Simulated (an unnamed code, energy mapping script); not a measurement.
# Spin model of EuFe2P2 from collinear orders, part 3 of 3

Aim: the exchange couplings of EuFe2P2 from the energies of a few collinear orders, and the ordering temperature that they give.

PBE with U = 9 eV on Eu f, ortho-atomic projectors; plane waves, U on orthogonalised atomic orbitals unless named otherwise, collinear spin, no spin–orbit coupling.

So far. Step 8 (Order 6: compensated +−, cell C of 10 atoms): The run ends antiferromagnetic, 3.52 meV a magnetic atom above the parallel order of its cell (energies taken at zero occupation width, not the printed F). Step 9 (Order 7: parallel, cell D of 15 atoms): The run ends ferromagnetic. For each magnetic atom its energy differs from the parallel run of the first cell by 1.07 meV, an error that one common reference would have brought in.

## 10. Run 8 (uncompensated ++−; cell D, 15 atoms)

This order reverses 2.67 of the 4 neighbours at 3.78 Å, 1.33 of the 4 neighbours at 5.34 Å and 2.67 of the 8 neighbours at 6.03 Å, counted for an average magnetic atom.

Input file input.yaml:

```yaml
crystal:
  lattice:
    - [3.775972326, -3.775972326, 0.0]
    - [1.887986163, -1.887986163, -5.401146499]
    - [7.551944652, 3.775972326, 0.0]
  atoms:
    - { symbol: Eu, position: [0.0, 0.0, 0.0], spin: 7.0 }
    - { symbol: Eu, position: [0.333333333, 0.0, 0.333333333], spin: 7.0 }
    - { symbol: Eu, position: [0.666666667, 0.0, 0.666666667], spin: -7.0 }
    - { symbol: Fe, position: [0.916666667, 0.5, 0.166666667] }
    - { symbol: Fe, position: [0.25, 0.5, 0.5] }
    - { symbol: Fe, position: [0.583333333, 0.5, 0.833333333] }
    - { symbol: Fe, position: [0.416666667, 0.5, 0.166666667] }
    - { symbol: Fe, position: [0.75, 0.5, 0.5] }
    - { symbol: Fe, position: [0.083333333, 0.5, 0.833333333] }
    - { symbol: P, position: [0.65069117, 0.69861766, 0.0] }
    - { symbol: P, position: [0.984024503, 0.69861766, 0.333333333] }
    - { symbol: P, position: [0.317357837, 0.69861766, 0.666666667] }
    - { symbol: P, position: [0.34930883, 0.30138234, 0.0] }
    - { symbol: P, position: [0.682642163, 0.30138234, 0.333333333] }
    - { symbol: P, position: [0.015975497, 0.30138234, 0.666666667] }
magnetization:
  spin_polarized: true
kpoints:
  mp_grid: { grid: [7, 7, 7] }
hamiltonian:
  xc: pbe
  hubbard:
    sites:
      - { species: Eu, l: f, u_eff: 9.0 }
      - { site: 0, l: f, u_eff: 9.0, starting_ns: [{ spin: up, occupation_matrix: eu1_major }, { spin: down, occupation_matrix: eu1_minor }] }
      - { site: 1, l: f, u_eff: 9.0, starting_ns: [{ spin: up, occupation_matrix: eu1_major }, { spin: down, occupation_matrix: eu1_minor }] }
      - { site: 2, l: f, u_eff: 9.0, starting_ns: [{ spin: up, occupation_matrix: eu1_minor }, { spin: down, occupation_matrix: eu1_major }] }
    projectors: ortho-atomic
    occupation_matrices:
      eu1_major:
        matrix:
          - [0.995, 0.0, 0.0, 0.0, 0.0, 0.0, 0.0]
          - [0.0, 0.993, 0.0, 0.0, 0.0, -0.001, 0.0]
          - [0.0, 0.0, 0.993, 0.0, 0.0, 0.0, 0.001]
          - [0.0, 0.0, 0.0, 0.992, 0.0, 0.0, 0.0]
          - [0.0, 0.0, 0.0, 0.0, 0.987, 0.0, 0.0]
          - [0.0, -0.001, 0.0, 0.0, 0.0, 0.993, 0.0]
          - [0.0, 0.0, 0.001, 0.0, 0.0, 0.0, 0.993]
      eu1_minor:
        matrix:
          - [0.002, 0.0, 0.0, 0.0, 0.0, 0.0, 0.0]
          - [0.0, 0.002, 0.0, 0.0, 0.0, 0.0, 0.0]
          - [0.0, 0.0, 0.002, 0.0, 0.0, 0.0, 0.0]
          - [0.0, 0.0, 0.0, 0.001, 0.0, 0.0, 0.0]
          - [0.0, 0.0, 0.0, 0.0, 0.003, 0.0, 0.0]
          - [0.0, 0.0, 0.0, 0.0, 0.0, 0.001, 0.0]
          - [0.0, 0.0, 0.0, 0.0, 0.0, 0.0, 0.001]
scf:
  occupations: { method: fermi_dirac, width: 0.1 }
output:
  eigenvalues: true
```

On the command line:

```sh
$ dft run input.yaml --threads 4 --pin off --max-ram 8192MiB --backend cpu --events-out ev --progress --plain --runs-dir out
```

Numbers of over 12 decimals in the logs are rounded to 6 here.

Log:

```text
[...]
Crystal: 15 atoms, lattice volume = 231.028 Å³
Basis set: ecut = 420 eV, 4449 PW (Γ)
Bands: 119, of which v1, the nominal top of the filled ones, is band 89 counted from 1 (88 counted from 0)
Symmetry: 8 space group operations
[...]
k-points: 64 of 343
[...]
Starting moments: Σ|m| = 21 μB on 3 of 15 sites
[...]
k-point 1 ↑: bands = [... 85 lower, 13.8697, 13.8850, 14.0091, 14.0597, 14.1901, 14.4392, 14.4503, 14.6222, ... 26 higher]
  k-point 2 ↑: bands = [... 85 lower, 13.8148, 13.9321, 14.0187, 14.0835, 14.1041, 14.3181, 14.3543, 14.4144, ... 26 higher]
  k-point 63 ↓: bands = [... 85 lower, 15.0268, 15.4822, 15.5644, 15.5770, 15.8656, 15.9992, 16.0042, 16.7210, ... 26 higher]
Occupation matrices written to <dir>
[key lines of the parts left out:]
SCF converged after 21 iterations
Magnetization: 6.9809 μB (91.9905 up, 85.0095 down)
Free energy (F): -57728.311728 eV
Fermi energy:    14.665809 eV
```

Run time: 1.9 min. Hardware: 4 threads of Arm Neoverse V2, shared host; peak memory 3.1 GiB; 7.5 min of CPU time.

The run ends ferrimagnetic, 6.49 meV a magnetic atom above the parallel order of its cell (energies taken at zero occupation width, not the printed F).

## 11. The fit

Each energy difference is a sum of couplings weighted by the pairs that the order reverses. A few near shells are fitted to the differences by least squares. Energies are those extrapolated to zero occupation width, not the free energies F.

Energies from the parallel order of the same cell:

| order | atoms | energy (meV a magnetic atom) | moments (μB) | moments kept as typed | opposed neighbours at 3.78, 5.34, 6.03 Å |
| --- | --- | --- | --- | --- | --- |
| parallel in cell A | 10 | 0.00 | 6.92 | yes | 0, 0, 0 |
| compensated +− in cell A | 10 | 7.16 | 6.91 | yes | 2, 4, 4 |
| parallel in cell B | 10 | 0.00 | 6.92 | yes | 0, 0, 0 |
| compensated +− in cell B | 10 | 8.52 | 6.91 | yes | 4, 0, 4 |
| parallel in cell C | 10 | 0.00 | 6.92 | yes | 0, 0, 0 |
| compensated +− in cell C | 10 | 3.52 | 6.91 | yes | 0, 0, 8 |
| parallel in cell D | 15 | 0.00 | 6.92 | yes | 0, 0, 0 |
| uncompensated ++− in cell D | 15 | 6.49 | 6.90 to 6.91 | yes | 2.67, 1.33, 2.67 |

Couplings from the energies, with E = −Σ J e·e over ordered pairs:

```
 pair  distance (Å)  neighbours  J (meV)
Eu–Eu          3.78           4    0.852
Eu–Eu          5.34           4    0.254
Eu–Eu          6.03           8    0.219
```

Adding the shell at 7.55 Å gives 0.84, 0.25, 0.22 and 0.025 meV and a mean-field temperature of 48.4 K, an exact solve that tests nothing.

Limits of this fit: the parallel runs differ by 3.7 meV between cells, so mesh or basis is not converged.

In mean field these couplings order at 47.8 K, at q = 0 (the pattern repeats with the chemical cell).

## 12. Monte Carlo

Mean field ignores fluctuations and overstates the ordering temperature, so the model is also sampled. The heat capacity peaks where order sets in.

Classical unit spins with these couplings on 10×10×10 copies of a cell that holds the lowest order (1000 spins), heat-bath sweeps, cooled from random directions, 964 sweeps to settle and 2893 measured at each temperature, averaged over 4 runs.

```
T (K)  order along the lowest pattern  net moment  heat capacity (k_B a spin)
 5.73                            0.95        0.95                        1.02
 9.81                            0.91        0.91                        1.09
 15.9                            0.84        0.84                        1.18
 20.0                            0.79        0.79                        1.29
 24.1                            0.73        0.73                        1.36
 30.2                            0.61        0.61                        1.75
 34.2                            0.49        0.49                        2.05
 36.3                            0.39        0.39                        2.37
 38.3                            0.26        0.26                        2.06
 42.4                            0.12        0.12                        0.73
 48.5                            0.08        0.08                        0.37
 52.6                            0.07        0.07                        0.27
```

The smoothed heat capacity peaks at 35.8 K.

## 13. Against another level

The first set of orders, under PBE+U (1.5 eV), took 30 min of CPU time summed over its finished orders (seed run apart), these 29 min.

| quantity | this set | first set |
| --- | --- | --- |
| J at 3.78 Å, meV | 0.852 | 1.63 |
| J at 5.34 Å, meV | 0.254 | 0.848 |
| J at 6.03 Å, meV | 0.219 | 0.613 |
| ordering temperature, mean field, K | 47.8 | 115 |
| heat-capacity peak, Monte Carlo, K | 35.8 | 88.1 |

The coupling that led in the first set goes from 1.63 to 0.852 meV.

## 14. What came out

| Item | Value |
| --- | --- |
| lowest order tried | parallel |
| largest fitted value, Eu–Eu at 3.78 Å | 0.852 meV |
| ordering temperature, mean field | 47.8 K |
| heat-capacity peak, Monte Carlo | 35.8 K |

What this shows: Of the orders tried, EuFe2P2 prefers parallel moments under PBE+U (9 eV), and the heat capacity of the fitted model peaks near 36 K (Monte Carlo, classical spins). The coupling at 3.78 Å is 0.52 times that of the first set, at 0.96 times the CPU time. The largest fitted coupling is the Eu–Eu pair at 3.78 Å, ferromagnetic at 0.85 meV. The orders also reverse pairs at 7.55 Å, which are not fitted, so the fitted values hold their part too. With 4 differences for 3 couplings the fit misses by 0.099 meV at most, a small part of the spread. In the fitted orders moments change by up to 0.25 % against the parallel run of the same cell, so their size stays put. Every order is gapless on its mesh at this level. In a metal exchange reaches farther, and a short model of fixed moments is less apt. The fit is in doubt: the parallel runs differ by 3.7 meV between cells, so mesh or basis is not converged. The couplings are then rough, the small ones most of all. Monte Carlo puts the peak at 0.75 of the mean-field temperature, since mean field leaves out fluctuations. In tests on simple cubic and body-centred models such peaks lay 5 to 6 % under the bulk value. The parallel order holds 7 μB a magnetic atom, spin 3.5; the common factor (S+1)/S would raise the classical 35.8 K to 46.0 K, a correction that often overshoots. The classical value and the one scaled by (S+1)/S differ by a factor of 1.3, so closeness of either to the measured temperature is partly a matter of convention.

Comparison with the measured values:

| quantity | measured | PBE+U (9 eV), Monte Carlo | PBE+U (9 eV), Monte Carlo × (S+1)/S |
| --- | --- | --- | --- |
| ordering temperature (spin model) (K) | 29 | 35.8 (+23.4 %) | 46.0 (+58.7 %) |

Measured values from arxiv:1005.0516 (2010).

How well it matches: The ordering temperature is off by +23.4 % at PBE+U (9 eV), Monte Carlo: a clear miss. No cell relaxation is part of this session. Limits of convergence are named above.

[Logs and program files are shortened in this print: banners, set-up blocks, solver, clock and traceback lines can be left out without a mark of their own.]

[Logs are printed without paths, hosts, clocks, repeated set-up lines and the standing remarks that a program may print on its own settings, such as how far it seeks lower states.]

[Hosts, paths, dates, database ids (printed as entryN), source tags and the programs' standing remarks are cut or masked in the printed files.]

[Where a cell is said to come from a database of computed structures, the database is the Materials Project.]
